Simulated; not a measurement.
Records of electronic-structure calculations.

```json
{"subject": "Optical response of a layer of TiSeO (model structure)", "lattice_ang": [[3.228, -0.0, 0.0], [-1.614, 2.7955, -0.0], [0.0, -0.0, 29.1081]], "atoms": [["Se", 0.6667, 0.3333, 0.3725], ["Ti", 0.0, 0.0, 0.3119], ["O", 0.3333, 0.6667, 0.2866]], "method": "DFT, PBE, plane-wave PAW, default files, scalar-relativistic, independent-particle optical response without local fields (and 2 further levels or steps)", "program": "unnamed code", "settings_of_one_run": "response mesh 24×24×1, line width 0.1 eV, carrier damping 0.1 eV, cutoff 420 eV, Fermi-Dirac occupations, smearing width 0.05 eV, geometry relaxed", "cost": "3 runs, 2.3 min in all on 4 threads of Intel Xeon Platinum 8488C (Sapphire Rapids), shared host (the runs of this entry)", "notes": "This run has no spin polarisation, although Ti can carry a moment. Values taken over the cell’s volume include its vacuum. The program’s warnings: optics band completion and optics on partly filled bands. The gap is so small that the smearing puts carriers across it; at a true gap they would be absent, and excitons are missing too. The Fermi-Dirac width of 0.05 eV acts as an electron temperature of 580 K in the carriers’ term. The carriers’ damping of 0.1 eV is typed, not computed; it shapes the response at the lowest energies. The run has no spin polarisation; magnetic order or correlation, untested here, could change the spectrum.", "results": {"gap_on_the_path": "0.126 eV", "least_direct_gap_on_the_path": "0.529 eV", "strongest_absorbance_peak": "5.05 eV", "peak_absorbance": "17.4 %"}}
```

[Logs are printed without paths, hosts, clocks, repeated set-up lines and the standing remarks that a program may print on its own settings, such as how far it seeks lower states.]

[Hosts, paths, dates, database ids (printed as entryN), source tags and the programs' standing remarks are cut or masked in the printed files.]
